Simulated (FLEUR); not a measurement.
# Collinear magnetic orders of MnSe with FLEUR

Wanted: the moments of MnSe and the energy of each order that was tried.

Calculated with FLEUR MaX-R8.1; PBE with U = 4 eV on Mn d; all-electron FLAPW, Dirac cores, scalar-relativistic bands.

The database entry behind the starting cell differs from later determinations by our own check (about 0.4 % short), so it need not match the best structure at ambient conditions.

### Step 1. The structure

Symmetry: Fm-3m, No. 225, cubic system. Conventional cell: a = 5.440 Å, b = 5.440 Å, c = 5.440 Å, α = 90.00°, β = 90.00°, γ = 90.00°. Mn has 6 Se at 2.72 Å nearest. Nearest to Se lie 6 Mn at 2.72 Å. Farther neighbours and most contacts between anions are not listed.

### Step 2. Run 1 (ferro +)

The parallel start comes first: it shows whether parallel moments hold. The U counters the self-interaction that shrinks the moments of a localised shell.

inpgen writes inp.xml from crystal.txt; cutoffs, mixing, functional, smearing and local orbitals are then set in the file. The k list default-1 (kpts.xml, not shown) is a Γ-centred 8×8×8 mesh; where the ranks do not divide the number of points, some are split in two of half the weight.

File inp.xml:

```
<?xml version="1.0" encoding="UTF-8" standalone="no"?>
<fleurInput fleurInputVersion="0.39">
   <comment>
      MnSe
   </comment>
   <calculationSetup>
      <cutoffs Kmax="3.6" Gmax="10.8" GmaxXC="10.8" numbands="0"/>
      <scfLoop itmax="120" minDistance="0.0001" maxIterBroyd="15" imix="Anderson" alpha="0.05" precondParam="0.0" spinf="2.0" sdNocoIR="T"/>
      <coreElectrons ctail="T" frcor="F" kcrel="0" coretail_lmax="0"/>
      <xcFunctional name="pbe" relativisticCorrections="F"/>
      <magnetism jspins="2"/>
      <soc l_soc="F" theta="0.0" phi="0.0" spav="F"/>
      <expertModes spex="0" secvar="F"/>
      <geometryOptimization l_f="F" forcealpha="1.0" forcemix="BFGS" epsdisp="0.00001" epsforce="0.00001"/>
      <ldaU l_linMix="F" mixParam="0.05" spinf="1.0"/>
   </calculationSetup>
   <cell>
      <bzIntegration valenceElectrons="31.0" mode="hist" fermiSmearingEnergy="0.00183747">
         <kPointListSelection listName="default-1"/>
         <xi:include xmlns:xi="http://www.w3.org/2001/XInclude" href="kpts.xml"> </xi:include>
      </bzIntegration>
      <xi:include xmlns:xi="http://www.w3.org/2001/XInclude" href="sym.xml"> </xi:include>
      <bulkLattice scale="1.0">
         <bravaisMatrix>
            <row-1>    0.0000000000000000     5.1400550589120000     5.1400550589120000</row-1>
            <row-2>    5.1400550589120000     0.0000000000000000     5.1400550589120000</row-2>
            <row-3>    5.1400550589120000     5.1400550589120000     0.0000000000000000</row-3>
         </bravaisMatrix>
      </bulkLattice>
   </cell>
   <atomSpecies>
      <species name="Manganese 4.500" element="Mn" atomicNumber="25">
         <mtSphere radius="2.51" gridPoints="829" logIncrement="0.015"/>
         <atomicCutoffs lmax="10" lnonsphr="8"/>
         <electronConfig flipSpins="F">
            <coreConfig>(1s1/2) (2s1/2) (2p1/2) (2p3/2)</coreConfig>
            <valenceConfig>(3s1/2) (3p1/2) (3p3/2) (4s1/2) (3d3/2) (3d5/2)</valenceConfig>
            <stateOccupation state="(3d3/2)" spinUp="1.75" spinDown="0.25"/>
            <stateOccupation state="(3d5/2)" spinUp="3.0" spinDown="0.0"/>
         </electronConfig>
         <energyParameters s="4" p="4" d="3" f="4"/>
         <ldaU l="2" U="4.0" J="0.0" l_amf="F"/>
         <lo type="SCLO" l="0" n="3" eDeriv="0"/>
         <lo type="SCLO" l="1" n="3" eDeriv="0"/>
      </species>
      <species name="Selenium (Se)" element="Se" atomicNumber="34">
         <mtSphere radius="2.51" gridPoints="829" logIncrement="0.015"/>
         <atomicCutoffs lmax="10" lnonsphr="8"/>
         <electronConfig flipSpins="F">
            <coreConfig>(1s1/2) (2s1/2) (2p1/2) (2p3/2) (3s1/2) (3p1/2) (3p3/2)</coreConfig>
            <valenceConfig>(4s1/2) (3d3/2) (3d5/2) (4p1/2) (4p3/2)</valenceConfig>
            <stateOccupation state="(4p1/2)" spinUp="0.666667" spinDown="0.666667"/>
            <stateOccupation state="(4p3/2)" spinUp="1.333333" spinDown="1.333333"/>
         </electronConfig>
         <energyParameters s="4" p="4" d="3" f="4"/>
      </species>
   </atomSpecies>
   <atomGroups>
      <atomGroup species="Manganese 4.500">
         <relPos label="                   1">.0000000000 .0000000000 .0000000000</relPos>
         <force calculate="T" relaxXYZ="TTT"/>
      </atomGroup>
      <atomGroup species="Selenium (Se)">
         <relPos label="                   2">1.000/2.000 1.000/2.000 1.000/2.000</relPos>
         <force calculate="T" relaxXYZ="TTT"/>
      </atomGroup>
   </atomGroups>
   <output dos="F" band="F" slice="F">
      <bandDOS minEnergy="-.5*Htr" maxEnergy="0.5*Htr" sigma="0.015" storeEVData="T"/>
      <plotting iplot="0" polar="F">
         <plot TwoD="T" vec1="  1.0  0.0  0.0" vec2="  0.0  1.0  0.0" vec3="  0.0  0.0  1.0" zero="  0.0  0.0  0.0" file="plot"/>
      </plotting>
      <moessbauerParams electricFieldGradient="F" isomerShift="F" coreHyperfine="F" valenceHyperfine="F"/>
   </output>
</fleurInput>
```

File crystal.txt:

```
MnSe
&input film=F cartesian=F /
0.00000000000  2.72000000000  2.72000000000
2.72000000000  0.00000000000  2.72000000000
2.72000000000  2.72000000000  0.00000000000
1.8897261246
1.0 1.0 1.0

2
25 0.00000000000  0.00000000000  0.00000000000 : 4.500
34 0.50000000000  0.50000000000  0.50000000000

&kpt div1=8 div2=8 div3=8 gamma=T /
```

Launch:

```
$ OMP_NUM_THREADS=1 inpgen -f crystal.txt > inpgen.log  # inp.xml is then edited as shown
$ OMP_NUM_THREADS=1 mpirun -n 4 fleur_MPI > fleur.log
```

Output:

```text
Welcome to FLEUR        (www.flapw.de)
      MaX-Release 8.1          (www.max-centre.eu)

 ========== k-point set info ==========
 Selected k-point list: default-1
 k-point list type: mesh
 0 x 0 x 0
 Number of k points: 32

 ------------Calculation Setup---------------------------
 Number of MPI-tasks      :            4
 Number of PE/node        :            4
 Number of OMP-threads    :            1
 k-points in parallel     :            4
 pe's per k-point         :            1
 No of k-point loops      :            8
 Eigenvalue solver        :       lapack
 Number of basis functions:          234
 Approximate size of matrices (H+S) per k-point:         0.001 GB
 --------------------------------------------------------
 no density matrix found ... skipping LDA+U
 Reset of history
 Iteration:     1   Distance:       5.12161707 me/bohr^3
 Iteration:     2   Distance:       7.21476604 me/bohr^3
 Iteration:     3   Distance:       6.82366667 me/bohr^3
 Iteration:     4   Distance:       2.25395158 me/bohr^3
 Iteration:     5   Distance:       1.00587662 me/bohr^3
 Iteration:     6   Distance:       0.98681815 me/bohr^3
 Iteration:     7   Distance:       0.27445012 me/bohr^3
 Iteration:     8   Distance:       0.08787514 me/bohr^3
 Iteration:     9   Distance:       0.06199828 me/bohr^3
 Iteration:    10   Distance:       0.01310447 me/bohr^3
 Iteration:    11   Distance:       0.01169410 me/bohr^3
 Iteration:    12   Distance:       0.00132549 me/bohr^3
 Iteration:    13   Distance:       0.00162999 me/bohr^3
 Iteration:    14   Distance:       0.00018004 me/bohr^3
 Iteration:    15   Distance:       0.00006210 me/bohr^3

 ********************************************************************
 Run finished successfully
 Stop message:
   all done
 ********************************************************************

--- out.xml (last complete iteration) ---
<iteration numberForCurrentRun="   15" overallNumber="   15">
         [... left out ...]
         <bandgap value="1.3043201220" units="eV"/>
         <sumValenceSingleParticleEnergies value="-28.7949870370" units="Htr"/>
         <FermiEnergy value="0.2487224355" units="Htr"/>
         <valenceDensity>
            <mtCharges spin="1">
               <mtCharge atomType="1" total="9.1703690" s="1.1740823" p="3.1621208" d="4.8174978" f="0.0138503"/>
               <mtCharge atomType="2" total="7.5290960" s="0.8407970" p="1.6676754" d="5.0093452" f="0.0082502"/>
            </mtCharges>
            <mtCharges spin="2">
               <mtCharge atomType="1" total="4.4664318" s="1.1130156" p="3.1181953" d="0.2202545" f="0.0121943"/>
               <mtCharge atomType="2" total="7.4361580" s="0.8234827" p="1.6088567" d="5.0012388" f="0.0021399"/>
            </mtCharges>
            <spinDependentCharge spin="1" total="18.0000000" interstitial="1.3005350" mtSpheres="16.6994650"/>
            <spinDependentCharge spin="2" total="13.0000000" interstitial="1.0974102" mtSpheres="11.9025898"/>
            <totalCharge value="31.0000000000"/>
         </valenceDensity>
         [... left out ...]
         <allElectronCharges>
            <spinDependentCharge spin="1" total="32.0000000" interstitial="1.3005490" mtSpheres="30.6994510"/>
            <spinDependentCharge spin="2" total="27.0000000" interstitial="1.0974242" mtSpheres="25.9025758"/>
            <totalCharge value="58.9999999943"/>
         </allElectronCharges>
         <magneticMomentsInMTSpheres units="muBohr">
            <globalMagMoment atomType="1" vec="0.00000   0.00000   4.70394"/>
            <localMagMoment atomType="1" vec="0.00000   0.00000   4.70394"/>
            <globalMagMoment atomType="2" vec="0.00000   0.00000   0.09294"/>
            <localMagMoment atomType="2" vec="0.00000   0.00000   0.09294"/>
         </magneticMomentsInMTSpheres>
         <moessbauerParams unitsHFF="kG" unitsIS="e/bohr^3" unitsEFG="Htr/bohr^2">
         </moessbauerParams>
         <totalEnergy value="    -3588.8658389300" units="Htr">
            <sumOfEigenvalues value="    -2079.5707037789">
               <coreElectrons value="-2050.7757167419"/>
               <valenceElectrons value="-28.7949870370"/>
            </sumOfEigenvalues>
            <densityCoulombPotentialIntegral value="-5558.5051861668"/>
            <densityEffectivePotentialIntegral value="-5741.1565515896"/>
            <chargeDenXCDenIntegral value="-140.5047404623"/>
            <FockExchangeEnergyValence value="0.0000000000"/>
            <FockExchangeEnergyCore value="0.0000000000"/>
            <atomTypeDependentContributions atomType="1">
               <electronNucleiInteractionDifferentMTs value="1379.9216020321"/>
               <MadelungTerm value="-9.5406387102"/>
            </atomTypeDependentContributions>
            <atomTypeDependentContributions atomType="2">
               <electronNucleiInteractionDifferentMTs value="2930.2417515248"/>
               <MadelungTerm value="-11.3327554509"/>
            </atomTypeDependentContributions>
            <dftUCorrection value="-0.3423945231"/>
            <tkbTimesEntropy value="0.0000000000"/>
            <freeEnergy value="-3588.8658389300"/>
            <extrapolationTo0K value="-3588.8658389300"/>
         </totalEnergy>
         <ldaUDensityMatrix>
            <densityMatrixFor spin="1" atomType="1" uIndex="1" l="2" U="4.00000000" J="0.00000000">
               (+0.96629,+0.00000) (+0.00000,+0.00000) (+0.00000,+0.00000) (+0.00000,+0.00000) (+0.01393,+0.00000)
               (+0.00000,+0.00000) (+0.95235,+0.00000) (+0.00000,+0.00000) (+0.00000,+0.00000) (+0.00000,+0.00000)
               (+0.00000,+0.00000) (+0.00000,+0.00000) (+0.98022,+0.00000) (+0.00000,+0.00000) (+0.00000,+0.00000)
               (+0.00000,+0.00000) (+0.00000,+0.00000) (+0.00000,+0.00000) (+0.95235,+0.00000) (+0.00000,+0.00000)
               (+0.01393,+0.00000) (+0.00000,+0.00000) (+0.00000,+0.00000) (+0.00000,+0.00000) (+0.96629,+0.00000)
            </densityMatrixFor>
            <densityMatrixFor spin="2" atomType="1" uIndex="1" l="2" U="4.00000000" J="0.00000000">
               (+0.05125,+0.00000) (+0.00000,+0.00000) (+0.00000,+0.00000) (+0.00000,+0.00000) (+0.03601,+0.00000)
               (+0.00000,+0.00000) (+0.01524,+0.00000) (+0.00000,+0.00000) (+0.00000,+0.00000) (+0.00000,+0.00000)
               (+0.00000,+0.00000) (+0.00000,+0.00000) (+0.08726,+0.00000) (+0.00000,+0.00000) (+0.00000,+0.00000)
               (+0.00000,+0.00000) (+0.00000,+0.00000) (+0.00000,+0.00000) (+0.01524,+0.00000) (+0.00000,+0.00000)
               (+0.03601,+0.00000) (+0.00000,+0.00000) (+0.00000,+0.00000) (+0.00000,+0.00000) (+0.05125,+0.00000)
            </densityMatrixFor>
         </ldaUDensityMatrix>
         <ldaUDensityMatrixConvergence>
            <distance spin="1" distance="0.000000"/>
            <distance spin="2" distance="0.000002"/>
         </ldaUDensityMatrixConvergence>
         <densityConvergence units="me/bohr^3">
            <chargeDensity spin="1" distance="0.0000305019"/>
            <chargeDensity spin="2" distance="0.0000493448"/>
            <overallChargeDensity distance="0.0000620975"/>
            <spinDensity distance="0.0000536138"/>
         </densityConvergence>
      </iteration>
```

Run time: 21 s. Hardware: 4 MPI ranks of Intel Xeon Platinum 8375C at 2.90GHz (Ice Lake), shared host; peak memory 0.27 GiB; 81 s of CPU time.

Read from the output:

| Item | Value |
| --- | --- |
| free energy | -97658.0145 eV |
| program's band gap on this mesh (in a metal only a level spacing) | 1.304 eV |
| magnetization | 5 μB |
| final state | ferromagnetic |
| largest moment | 4.704 μB |

After 15 cycles the largest moment stands at 4.70 μB.

(Continued in part 2 of 3.)

[Logs and program files are shortened in this print: banners, set-up blocks, solver, clock and traceback lines can be left out without a mark of their own.]

[Logs are printed without paths, hosts, clocks, repeated set-up lines and the standing remarks that a program may print on its own settings, such as how far it seeks lower states.]

[Hosts, paths, dates, database ids (printed as entryN), source tags and the programs' standing remarks are cut or masked in the printed files.]

[Where a cell is said to come from a database of computed structures, the database is the Materials Project.]
